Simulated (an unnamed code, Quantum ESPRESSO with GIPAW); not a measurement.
# Shieldings and field gradients in RbHO, part 2 of 2

What would the 1H NMR spectrum of RbHO look like, and which site gives which line?

Quantum ESPRESSO with GIPAW; PBEsol.

So far. Step 3 (Magnetic response): In this run the largest span is that of O (site symmetry m), with principal values 122.2, 183.3 and 207.8 ppm. On O the least shielded direction lies 5° off its short bond to H. On H the most shielded direction lies along its short bond to O.

## Step 4: Field gradients

Level of this step: DFT, PBEsol, plane-wave PAW, default files, scalar-relativistic, field gradients (unnamed code).

2H, 17O and 87Rb have a quadrupole moment, which couples to the field gradient and broadens the lines. The gradient is a property of the ground-state density and needs no response; it is taken from a second code that counts the whole PAW charge. C_Q = eQV_zz/h, with Q = 0.00285783 barn for 2H, -0.02558 barn for 17O, 0.1335 barn for 87Rb.

This step: DFT, PBEsol, plane-wave PAW, default files (PAW set soft_2), scalar-relativistic, field gradients (unnamed code), on the same atoms.

input.yaml reads:

```yaml
crystal:
  lattice:
    - [6.647329, 0.0, 0.0]
    - [0.0, 4.068953, 0.0]
    - [0.0, 0.0, 8.072059]
  atoms:
    - { symbol: Rb, position: [0.526169767, 0.25, 0.6873779108] }
    - { symbol: Rb, position: [-0.026169767, 0.75, 0.1873779108] }
    - { symbol: Rb, position: [1.026169767, 0.25, 0.8126220892] }
    - { symbol: Rb, position: [0.473830233, 0.75, 0.3126220892] }
    - { symbol: O, position: [0.257033425, 0.25, 0.1117859436] }
    - { symbol: O, position: [0.242966575, 0.75, 0.6117859436] }
    - { symbol: O, position: [0.757033425, 0.25, 0.3882140564] }
    - { symbol: O, position: [0.742966575, 0.75, 0.8882140564] }
    - { symbol: H, position: [0.6134222365, 0.75, 0.9444092745] }
    - { symbol: H, position: [0.8865777635, 0.25, 0.4444092745] }
    - { symbol: H, position: [0.1134222365, 0.75, 0.5555907255] }
    - { symbol: H, position: [0.3865777635, 0.25, 0.0555907255] }
kpoints:
  mp_grid: { grid: [4, 6, 3] }
scf:
  occupations: { method: fixed }
hamiltonian:
  xc: pbesol
output:
  forces: false
  stress: false
  efg:
    quadrupole_moments_barn: { Rb: 0.1335, O: -0.02558, H: 0.00285783 }
```

The run is started by

```bash
$ dft run input.yaml --threads 4 --pin off --max-ram 16384MiB --backend cpu --events-out ev --progress --plain --runs-dir out
```

The log of the run:

```text
[... set-up, SCF cycles and energies left out ...]
--- PAW observables at the nuclei: V_zz in 10²¹ V/m², potentials from the cell's mean, atoms counted from 1 ---
  atom   1  Rb V_zz =    +4.303831   η = 0.0418   by run symmetry: allowed   C_q = +13.8928 MHz
  atom   2  Rb V_zz =    +4.303831   η = 0.0418   by run symmetry: allowed   C_q = +13.8928 MHz
  atom   3  Rb V_zz =    +4.303831   η = 0.0418   by run symmetry: allowed   C_q = +13.8928 MHz
  atom   4  Rb V_zz =    +4.303831   η = 0.0418   by run symmetry: allowed   C_q = +13.8928 MHz
  atom   5  O  V_zz =   +14.617861   η = 0.0110   by run symmetry: allowed   C_q = -9.0415 MHz
  atom   6  O  V_zz =   +14.617861   η = 0.0110   by run symmetry: allowed   C_q = -9.0415 MHz
  atom   7  O  V_zz =   +14.617861   η = 0.0110   by run symmetry: allowed   C_q = -9.0415 MHz
  atom   8  O  V_zz =   +14.617861   η = 0.0110   by run symmetry: allowed   C_q = -9.0415 MHz
  atom   9  H  V_zz =    +4.565919   η = 0.0112   by run symmetry: allowed   C_q = +0.3155 MHz
  atom  10  H  V_zz =    +4.565919   η = 0.0112   by run symmetry: allowed   C_q = +0.3155 MHz
  atom  11  H  V_zz =    +4.565919   η = 0.0112   by run symmetry: allowed   C_q = +0.3155 MHz
  atom  12  H  V_zz =    +4.565919   η = 0.0112   by run symmetry: allowed   C_q = +0.3155 MHz
[the lines on potentials at the nuclei are left out]
```

Wall time 3 s (4 threads of Arm Neoverse V1, shared host); peak memory 0.61 GiB; 11 s of CPU time.

The same from gipaw.x, job efg, which warns that it leaves out the neighbours' augmentation charge. V_zz in 10²¹ V/m²:

```
site  unnamed  gipaw.x  η_Q, first  η_Q, second
  Rb   4.304    4.199        0.04         0.03
   O  14.618   14.634        0.01         0.01
   H   4.566    5.599        0.01         0.02
```

Among gradients over 0.05 the ratio is farthest from one on H, by 23 %; the first column is used below.

Among nuclei of half-integer spin the second-order effect is largest for 87Rb on Rb (spin 3/2, C_Q 13.89 MHz): at 9.4 T it moves the centre of gravity of the MAS line by -280 ppm from δ_iso, and by a quarter of that at twice the field, by δ_Q = −(3/40)(C_Q/ν0)²(1 + η²/3)[I(I+1) − 3/4]/[I²(2I−1)²] × 10⁶ ppm with ν0 = 131.4 MHz. A line so broad is out of reach of MAS and is recorded static.

## Step 5: NMR parameters by site

Spectra are read against a reference compound, and shifts rise as shieldings fall. A slope other than one corrects for the functional's tendency to overstate or understate differences of shielding. For ¹H and ⁷Li, with little paramagnetic shielding, slope and scatter come mostly from geometry, vibration and the shape term.

To turn shieldings into shifts, lines fitted to measured solids are used. 1H: δ = (29.71 − σ) / 1.204, zero at TMS, fitted to 11 measured values, from Ca(BH4)2, Ca(OH)2, CsH2PO4, LiBH4, LiH, MgH2, NaH, NaOH and NH4H2PO4, with a scatter of 0.61 ppm r.m.s., with σ taken with the shape term of a sphere (7.5 ppm here). Kinds of site that fitted badly were split off after the misses were seen, so the scatter is that of the points kept.

Covalently bonded atoms count as neighbours within 1.18 times the sum of their radii. Otherwise a cation's neighbours lie within 1.2 times its shortest bond (1.3 for large cations, each anion's radius taken off where they differ), and an anion's are the cations that count it.

```
site  atom no.  atoms in cell            surroundings     bonds (Å)  δ_iso (ppm)  C_Q (MHz)   η_Q
  Rb         1              4                    RbO5  2.84 to 2.97            -      13.89  0.04
   O         5              4  hydroxyl; 6 neighbours  0.97 to 2.97            -      -9.04  0.01
   H         9              4              bound to O         0.973        -2.67      0.316  0.01
```

Simulated spectrum, 1H MAS at 60 kHz, 20 T (851.5 MHz), lines broadened by 0.5 ppm; rigid lattice, with dipolar and J couplings left out: a single narrow line at -2.67 ppm.

Simulated spectrum: 17O static powder, 7.05 T (40.7 MHz), central transition to second order, lines broadened by 30 ppm; the axis counts ppm from the isotropic position of O, as −Δσ; rigid lattice, with dipolar and J couplings and satellite transitions left out.

offset (ppm), intensity and a bar:
```
      721       0.00 
      662       0.00 
      604       0.01 
      546       0.26 ########
      519       0.72 #####################
      492       0.48 ##############
      433       0.30 #########
      375       0.25 #######
      321       0.21 ######
      263       0.18 #####
      205       0.17 #####
      151       0.16 #####
       93       0.15 #####
       34       0.19 ######
      -24       0.19 ######
      -78       0.21 ######
     -136       0.21 ######
     -195       0.19 ######
     -248       0.17 #####
     -307       0.19 ######
     -365       0.20 ######
     -419       0.21 ######
     -477       0.21 ######
     -535       0.22 #######
     -594       0.24 #######
     -648       0.25 ########
     -706       0.27 ########
     -764       0.29 #########
     -818       0.34 ##########
     -876       0.43 #############
     -935       0.71 #####################
     -962       1.00 ##############################
     -989       0.28 #########
    -1047       0.01 
    -1105       0.00 
    -1159       0.00
```

Most prominent maxima (ppm: height): 519: 0.72, -962: 1.00.

## Step 6: Summary of results

```
1H shift                          : -2.67 ppm
2H size of C_Q                    : 0.316 MHz
17O shielding without shape term  : 171.1 ppm
17O size of C_Q                   : 9.04 MHz
87Rb shielding without shape term : 2987 ppm
87Rb size of C_Q                  : 13.89 MHz
```

1H has one site (bound to O), with isotropic shift -2.67 ppm. No sound run at another cutoff or mesh is at hand, so convergence rests on the f-sum rule and on experience with these files. The scalar-relativistic files are used with non-relativistic response operators, which weighs most on the heavy atoms' own shieldings. Hydrogen's values are less sure: spans of ¹H carry errors of some ppm on PAW files, the bulk susceptibility matters on its narrow scale, and it is treated as a fixed classical nucleus at 0 K. In PBE checks against another PAW code, field gradients made this way came out 2 to 6 % larger on O (three silicas and corundum) and 10 % smaller on Al (corundum alone). This build of gipaw.x prints that it is not audited and that its numbers are no references by themselves. It also reports spline_ps as false although the input sets it; why was not traced. Without spin-orbit coupling, gradients at and beside the heavy atoms are unsure.

[Banner, clock, file and message-heading lines were taken out of the pw.x and gipaw.x logs.]

[Logs are printed without paths, hosts, clocks, repeated set-up lines and the standing remarks that a program may print on its own settings, such as how far it seeks lower states.]

[Hosts, paths, dates, database ids (printed as entryN), source tags and the programs' standing remarks are cut or masked in the printed files.]

[Where no reference line passes its bar on scatter, no shift is given, so a measured shift of this compound may stand uncompared.]

[This study's Quantum ESPRESSO runs used a patched development version (8.0dev).]
